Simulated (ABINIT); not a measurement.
**A GW chain in ABINIT: GaP (P6_3mc)**

Aim: the G0W0 gap of GaP (P6_3mc) on LDA, step by step.

Method: LDA and many-body steps on it, plane waves, in ABINIT 10.8.3.

## Step 1: The structure

It takes space group P6_3mc (No. 186, hexagonal). The conventional cell has a = 3.842 Å, b = 3.842 Å, c = 6.333 Å, α = 90.00°, β = 90.00°, γ = 120.00°. Nearest to Ga lie 4 P at 2.36 to 2.37 Å. Nearest to P lie 4 Ga at 2.36 to 2.37 Å. Farther neighbours are not listed.

The cell and positions are those that the Materials Project relaxed with its own functionals (PBE, PBE+U or r2SCAN), kept fixed. This is not the form that GaP usually takes at ambient conditions.

## Step 2: Ground state

This step: ABINIT 10.8.3; DFT, LDA, plane waves, norm-conserving pseudopotentials.

The ground-state density comes first.

Input file run.abi:

```
acell 3*1.0 Angstrom
rprim 
  3.841718884622 -0.000000000005 0.000000000000
  -1.920859442307 3.327026148284 0.000000000000
  0.000000000000 0.000000000000 6.332932730000
ntypat 2
znucl 31 15
natom 4
typat 1 1 2 2
xred 
  0.666666666667 0.333333333333 0.500054490000
  0.333333333333 0.666666666667 0.000054490000
  0.666666666667 0.333333333333 0.873945510000
  0.333333333333 0.666666666667 0.373945510000
pp_dirpath "pseudos"
pseudos "Ga.upf, P.upf"
ecut 45
ngkpt 6 6 4
nshiftk 1
shiftk 0 0 0
kptopt 1
chksymbreak 0
nband 32
occopt 1
tolvrs 1e-10
nstep 60
prtwf 0
optforces 0
optstress 0
indata_prefix "in"
outdata_prefix "out"
tmpdata_prefix "tmp"
```

On the command line:

```
$ OMP_NUM_THREADS=1 mpirun -n 4 abinit run.abi > log
```

Numbers of over 12 decimals in the logs are rounded to 6 here.

The log of the run:

```text
.Version 10.8.3 of ABINIT. v10.8.2 released Aug 2026.

 Symmetries : space group P6_3 m c (#186); Bravais hP (primitive hexag.)
================================================================================
 Values of the parameters that define the memory need of the present run
     intxc =       0    ionmov =       0      iscf =       7    lmnmax =       6
     lnmax =       6     mgfft =      75  mpssoang =       3    mqgrid =    3614
     natom =       4  nloc_mem =       1    nspden =       1   nspinor =       1
    nsppol =       1      nsym =      12    n1xccc =    2501    ntypat =       2
    occopt =       1   xclevel =       1
-    mband =          32        mffmem =           1         mkmem =           6
       mpw =        7904          nfft =      151875          nkpt =          21
================================================================================
  Rough estimation (10% accuracy) of disk space for files :
================================================================================

--------------------------------------------------------------------------------
------------- Echo of variables that govern the present computation ------------
--------------------------------------------------------------------------------
 -outvars: echo values of preprocessed input variables --------
            acell      1.8897261259E+00  1.8897261259E+00  1.8897261259E+00 Bohr

      chksymbreak           0
             ecut      4.50000000E+01 Hartree
-          fftalg         312

              ixc       -1012
              kpt      0.00000000E+00  0.00000000E+00  0.00000000E+00
                       1.66666667E-01  0.00000000E+00  0.00000000E+00
                       3.33333333E-01  0.00000000E+00  0.00000000E+00
                       5.00000000E-01  0.00000000E+00  0.00000000E+00
                       1.66666667E-01  1.66666667E-01  0.00000000E+00
                       3.33333333E-01  1.66666667E-01  0.00000000E+00
                       3.33333333E-01  3.33333333E-01  0.00000000E+00
                       0.00000000E+00  0.00000000E+00  2.50000000E-01
                       1.66666667E-01  0.00000000E+00  2.50000000E-01
   [... 10 further rows ...]
                       3.33333333E-01  1.66666667E-01  5.00000000E-01
                       3.33333333E-01  3.33333333E-01  5.00000000E-01
         kptrlatt        6    0    0      0    6    0      0    0    4
          kptrlen      4.35587793E+01
P           mkmem           6
            natom           4
            nband          32
            ngfft          45      45      75
             nkpt          21
            nstep          60
             nsym          12
           ntypat           2
              occ      2.000000  2.000000  2.000000  2.000000  2.000000  2.000000
                       2.000000  2.000000  2.000000  2.000000  2.000000  2.000000
                       2.000000  2.000000  2.000000  2.000000  2.000000  2.000000
                       2.000000  2.000000  2.000000  2.000000  2.000000  2.000000
                       2.000000  2.000000  0.000000  0.000000  0.000000  0.000000
                       0.000000  0.000000
        optforces           0
        optstress           0
            prtwf           0
            rprim      3.8417188846E+00 -5.0000000000E-12  0.0000000000E+00
[...]
spgroup         186

           tolvrs      1.00000000E-10

             xred      6.6666666667E-01  3.3333333333E-01  5.0005449000E-01
[...]
znucl       31.00000   15.00000

================================================================================

 chkinp: Checking input parameters for consistency.

================================================================================
== DATASET  1 ==================================================================
-   mpi_nproc: 4, omp_nthreads: 1 (-1 if OMP is not activated)

--- !DatasetInfo
iteration_state: {dtset: 1, }
dimensions: {natom: 4, nkpt: 21, mband: 32, nsppol: 1, nspinor: 1, nspden: 1, mpw: 7904, }
cutoff_energies: {ecut:  45.0, pawecutdg:  -1.0, }
electrons: {nelect:   5.20000000E+01, charge:   0.00000000E+00, occopt:   1.00000000E+00, tsmear:   1.00000000E-02, }

 Real(R)+Recip(G) space primitive vectors, cartesian coordinates (Bohr,Bohr^-1):
 R(1)=  7.2597965  0.0000000  0.0000000  G(1)=  0.1377449  0.0795271  0.0000000
 R(2)= -3.6298983  6.2871682  0.0000000  G(2)=  0.0000000  0.1590541  0.0000000
 R(3)=  0.0000000  0.0000000 11.9675084  G(3)=  0.0000000  0.0000000  0.0835596
 Unit cell volume ucvol=  5.4623972E+02 bohr^3
 Angles (23,13,12)=  9.00000000E+01  9.00000000E+01  1.20000000E+02 degrees

 getcut: wavevector=  0.0000  0.0000  0.0000  ngfft=  45  45  75
         ecut(hartree)=     45.000   => boxcut(ratio)=   2.00704

--- Pseudopotential description ------------------------------------------------
- Ga Generated using ONCVPSP code by D. R. Hamann
- 31.00000  21.00000  180309                  znucl, zion, pspdat
12 -1012 2 -1 1858                            pspcod,pspxc,lmax,lloc,mmax
     nproj     2     2     2
  pspatm : epsatm=   21.89818218
         --- l  ekb(1:nproj) -->
[...]
pspatm: atomic psp has been read  and splines computed

- P Generated using ONCVPSP code by D. R. Hamann
- 15.00000   5.00000  180309                  znucl, zion, pspdat
12 -1012 2 -1 1298                            pspcod,pspxc,lmax,lloc,mmax
     nproj     2     2     2
  pspatm : epsatm=    7.03163270
         --- l  ekb(1:nproj) -->
[...]
pspatm: atomic psp has been read  and splines computed

   3.00870075E+03                                ecore*ucvol(ha*bohr**3)
--------------------------------------------------------------------------------

_setup2: Arith. and geom. avg. npw (full set) are    7874.757    7874.740

================================================================================

--- !BeginCycle
iteration_state: {dtset: 1, }
solver: {iscf: 7, nstep: 60, nline: 4, wfoptalg: 0, }
tolerances: {tolvrs: 1.00E-10, }

     iter   Etot(hartree)      deltaE(h)  residm     vres2
 ETOT  1  -501.29421013570    -5.013E+02 6.748E-01 1.281E+04
 ETOT  2  -505.56820962646    -4.274E+00 7.053E-02 2.477E+04
 ETOT  3  -509.25864569667    -3.690E+00 4.627E-02 3.664E+03
 ETOT  4  -509.58907153289    -3.304E-01 5.324E-02 1.650E+03
 ETOT  5  -509.80010831661    -2.110E-01 3.236E-03 3.095E+02
 ETOT  6  -509.80900942393    -8.901E-03 2.726E-03 2.330E+02
 ETOT  7  -509.84702490512    -3.802E-02 1.072E-03 2.797E+00
 ETOT  8  -509.84757868969    -5.538E-04 1.080E-03 1.920E-01
 ETOT  9  -509.84761038090    -3.169E-05 3.166E-04 9.978E-05
 ETOT 10  -509.84761040692    -2.602E-08 3.925E-04 2.389E-05
 ETOT 11  -509.84761041660    -9.681E-09 1.190E-04 8.848E-07
 ETOT 12  -509.84761041673    -1.322E-10 1.476E-04 5.358E-08
 ETOT 13  -509.84761041677    -3.934E-11 4.111E-05 7.605E-10
 ETOT 14  -509.84761041675     2.484E-11 4.054E-05 3.446E-11

 At SCF step   14       vres2   =  3.45E-11 < tolvrs=  1.00E-10 =>converged.

--- !ResultsGS
iteration_state: {dtset: 1, }
comment   : Summary of ground state results
lattice_vectors:
- [  7.2597965,  -0.0000000,   0.0000000, ]
- [ -3.6298983,   6.2871682,   0.0000000, ]
- [  0.0000000,   0.0000000,  11.9675084, ]
lattice_lengths: [   7.25980,    7.25980,   11.96751, ]
lattice_angles: [ 90.000,  90.000, 120.000, ] # degrees, (23, 13, 12)
lattice_volume:   5.4623972E+02
convergence: {deltae:  2.484E-11, res2:  3.446E-11, residm:  4.054E-05, diffor:  0.000E+00, }
etotal    :  -5.09847610E+02
entropy   :   0.00000000E+00
fermie    :   1.90282554E-01
cartesian_stress_tensor: null
pressure_GPa: null
xred      :
- [  6.6667E-01,   3.3333E-01,   5.0005E-01, Ga]
- [  3.3333E-01,   6.6667E-01,   5.4490E-05, Ga]
- [  6.6667E-01,   3.3333E-01,   8.7395E-01,  P]
- [  3.3333E-01,   6.6667E-01,   3.7395E-01,  P]
cartesian_forces: null
force_length_stats: {min: null, max: null, mean: null, }

 Integrated electronic density in atomic spheres:
 ------------------------------------------------
 Atom  Sphere_radius  Integrated_density
[...]
4        2.00000          2.78645267
================================================================================

 ----iterations are completed or convergence reached----

 Mean square residual over all n,k,spin=   11.272E-08; max=  40.541E-06
 reduced coordinates (array xred) for    4 atoms
       0.666666666667      0.333333333333      0.500054490000
       0.333333333333      0.666666666667      0.000054490000
       0.666666666667      0.333333333333      0.873945510000
       0.333333333333      0.666666666667      0.373945510000
 rms dE/dt=  0.0000E+00; max dE/dt=  0.0000E+00; dE/dt below (all hartree)
    1       0.000000000000      0.000000000000      0.000000000000
    2       0.000000000000      0.000000000000      0.000000000000
    3       0.000000000000      0.000000000000      0.000000000000
    4       0.000000000000      0.000000000000      0.000000000000

 cartesian coordinates (angstrom) at end:
    1      1.920859     1.109009     3.166811
    2      2.67e-12     2.218017     0.000345082
    3      1.920859     1.109009     5.534638
    4      2.67e-12     2.218017     2.368172
 length scales=  1.889726125908  1.889726125908  1.889726125908 bohr
              =  1.000000000000  1.000000000000  1.000000000000 angstroms
 prteigrs : about to open file out_EIG
 Fermi (or HOMO) energy (hartree) =   0.19028   Average Vxc (hartree)=  -0.37344
 Eigenvalues (hartree) for nkpt=  21  k points:
 kpt#   1, nband= 32, wtk=  0.00694, kpt=  0.0000  0.0000  0.0000 (reduced coord)
  -5.06017   -5.06017   -3.26492   -3.26488   -3.26479   -3.26479   -3.26477   -3.26477
  -0.35645   -0.35352   -0.35338   -0.35338   -0.35287   -0.35287   -0.35042   -0.35042
  -0.34976   -0.34976   -0.27408   -0.19806   -0.06094    0.14412    0.14412    0.18338
   0.19028    0.19028    0.23396    0.24928    0.32060    0.32060    0.33439    0.39004
 prteigrs : prtvol=0 or 1, do not print more k-points.

--- !EnergyTerms
iteration_state     : {dtset: 1, }
comment             : Components of total free energy in Hartree
kinetic             :  2.45123001443487E+02
hartree             :  2.32353667392515E+02
xc                  : -5.46010186013996E+01
Ewald energy        : -2.23644656091344E+02
psp_core            :  5.50802268582141E+00
local_psp           : -5.98205716982539E+02
non_local_psp       : -1.16380910263286E+02
total_energy        : -5.09847610416746E+02
total_energy_eV     : -1.38736602536405E+04
band_energy         : -6.65046193217248E+01

== END DATASET(S) ==============================================================
================================================================================

 -outvars: echo values of variables after computation  --------
           etotal     -5.0984761042E+02
            nband          32
             nkpt          21
          spgroup         186
 [... the other variables as echoed above ...]

 Calculation completed.
```

It took 1.9 min on 4 MPI ranks of Intel Xeon 6975P-C (Granite Rapids), shared host; peak memory 0.48 GiB.

Numbers from this step:

| Item | Value |
| --- | --- |
| total energy | -13873.6603 eV |
| gap | 1.189 eV |
| k of the valence top | 0, 0, 0 |
| k of the conduction bottom | 0, 0, 0 |
| least direct gap | 1.189 eV |

The gap is direct, at Γ.

(Part 1 of 3 ends here.)

[Paths, hosts, dates, memory and timing lines, banners, echoed tables and standing remarks are left out of the program output.]

[Logs are printed without paths, hosts, clocks, repeated set-up lines and the standing remarks that a program may print on its own settings, such as how far it seeks lower states.]

[Runs of the session that timed out or met a known fault of the program may be left out.]

[Hosts, paths, dates, database ids (printed as entryN), source tags and the programs' standing remarks are cut or masked in the printed files.]

[G0W0 gaps are taken among the corrected bands and points alone; a level outside them can change the order at an edge.]

[Where the unnamed code stands beside ABINIT at settings called matched, ABINIT's density can come from a denser mesh and the files from another edition; pairs whose starting gaps differed by over 0.03 eV were left out, so agreement reads better than it is.]
